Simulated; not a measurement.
Rows from a G0W0 calculation on ZrBrN (layers cut from the bulk crystal) (G0W0 on PBE, plane waves, PAW; 6×6×1 mesh, 181 empty bands, screening to 25 eV), in eV. Spin-orbit coupling is left out.

```
row                      k  band   start       Σx  Σc at the solution      Vxc
  A                      Γ    v2  -6.388  -20.154               2.951  -17.364
  B                      Γ    c1  -3.584  -10.552              -4.370  -16.529
  C                      Γ    v1  -6.173  -20.379               2.910  -17.649
  D  (0.333, 0.333, 0.000)    v1  -6.659  -21.529               3.340  -18.470
  E  (0.333, 0.333, 0.000)    c1  -4.613  -11.311              -3.361  -16.049
  F                      Γ    c3  -3.582  -10.553              -4.370  -16.530
```

**Question.** Work out each quasiparticle level and how far it moved.

The quasiparticle equation reads E = start + Σx + Σc(E) − Vxc.

```
row  E (eV)  shift (eV)
  A  -6.227      +0.161
  B  -1.977      +1.607
  C  -5.992      +0.181
  D  -6.379      +0.280
  E  -3.236      +1.378
  F  -1.976      +1.607
```

The gap over the computed points goes from 1.56 eV to 2.76 eV.

Limits: not at the basis limit; coarse mesh for a sheet; no spin-orbit coupling.

Cost of the run (G0W0, PBE, ZrBrN, 12 atoms, k-mesh 6×6×1, cutoff 420 eV, 181 empty bands, screening cutoff 25 eV, contour deformation): 3 min of wall time on 4 threads of Arm Neoverse V1, shared host.

[Paths, hosts, dates, memory and timing lines, banners, echoed tables and standing remarks are left out of the program output.]

[Logs are printed without paths, hosts, clocks, repeated set-up lines and the standing remarks that a program may print on its own settings, such as how far it seeks lower states.]

[Runs of the session that timed out or met a known fault of the program may be left out.]

[Cells called generated may have been cut or substituted from an entry of the Crystallography Open Database or the Materials Project.]

[Hosts, paths, dates, database ids (printed as entryN), source tags and the programs' standing remarks are cut or masked in the printed files.]
